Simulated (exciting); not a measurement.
KAsF6, space group R-3, F K edge of atom 3, with 1 As at 1.71 Å (terminal, site symmetry 1); the tensor is averaged over the atoms equivalent by symmetry. Method: exciting, all-electron LAPW+lo, LDA, exchange and screened direct term (singlet BSE), 3×3×3 shifted k points, 44 conduction bands, |G+q| up to 3 bohr⁻¹, full RPA screening with nempty = 76, Lorentzian half width 0.45 eV.

```xyz
8
Lattice="3.6740 2.1212 2.4247 -3.6740 2.1212 2.4247 0.0000 -4.2424 2.4247" Properties=species:S:1:pos:R:3 pbc="T T T"
As    0.0000    0.0000    0.0000
K     0.0000    0.0000    3.6370
F     2.5578   -1.2990    3.8448
F    -2.4039   -1.5657    3.8448
F    -0.1540    2.8647    3.8448
F    -2.5578    1.2990    3.4292
F     2.4039    1.5657    3.4292
F     0.1540   -2.8647    3.4292
```

Energy from the Kohn–Sham onset, core level to the lowest empty state found on the meshes used; scaled to the maximum of the polarisation mean:

```tsv
E (eV)	curve 1	curve 2
-7.5	0.02	0.02
-7.0	0.03	0.03
-6.5	0.04	0.04
-6.0	0.06	0.06
-5.5	0.10	0.11
-5.0	0.21	0.23
-4.5	0.58	0.65
-4.0	0.66	0.74
-3.5	0.24	0.27
-3.0	0.11	0.13
-2.5	0.07	0.08
-2.0	0.06	0.07
-1.5	0.07	0.08
-1.0	0.11	0.11
-0.5	0.11	0.13
0.0	0.12	0.16
0.5	0.19	0.27
1.0	0.43	0.66
1.5	0.92	1.14
2.0	0.66	0.62
2.5	0.50	0.55
3.0	0.49	0.58
3.5	0.42	0.40
4.0	0.35	0.30
4.5	0.28	0.22
5.0	0.25	0.17
5.5	0.25	0.16
6.0	0.31	0.18
6.5	0.34	0.19
7.0	0.28	0.19
7.5	0.21	0.18
8.0	0.20	0.19
8.5	0.19	0.17
9.0	0.17	0.17
9.5	0.16	0.15
10.0	0.14	0.13
10.5	0.12	0.11
11.0	0.11	0.11
11.5	0.11	0.11
12.0	0.11	0.10
12.5	0.11	0.10
13.0	0.12	0.11
13.5	0.12	0.14
14.0	0.13	0.16
14.5	0.14	0.15
15.0	0.14	0.14
15.5	0.14	0.14
16.0	0.15	0.15
16.5	0.15	0.14
17.0	0.13	0.13
17.5	0.12	0.11
18.0	0.10	0.11
18.5	0.10	0.12
19.0	0.11	0.13
19.5	0.11	0.14
20.0	0.11	0.14
20.5	0.10	0.13
21.0	0.08	0.11
21.5	0.07	0.09
```

The curves are the diagonal elements of Im ε for ε ∥ c and ⊥ c. Which is which?

Curve 1: ε ⊥ c, maxima -4.2 eV (0.81), 1.5 eV (0.94) and 6.3 eV (0.34); 1 lower ones aren't listed. Curve 2: ε ∥ c, maxima -4.2 eV (0.90), 1.4 eV (1.16) and 2.8 eV (0.60); 3 lower ones aren't listed. A K edge probes the empty p states along ε, which follow the bonds' lengths and directions.

Wall times in the study that this comes from, which may hold more runs than are used here (exciting, LDA, LAPW, KAsF6, 8 atoms, k-mesh 3×3×3), all on 4 MPI ranks of Arm Neoverse V1, shared host:

| run | empty bands | runs | wall time |
| --- | --- | --- | --- |
| SCF | – | 2 | 3.4 to 8.2 min each |
| core-level BSE | 44 | 1 | 22 min |

Each time is that of one step. Some steps read the files of earlier runs, which need not all be listed here.

[Banner, clock and machine lines of the logs are left out without a mark of their own.]

[Logs are printed without paths, hosts, clocks, repeated set-up lines and the standing remarks that a program may print on its own settings, such as how far it seeks lower states.]

[Hosts, paths, dates, database ids (printed as entryN), source tags and the programs' standing remarks are cut or masked in the printed files.]
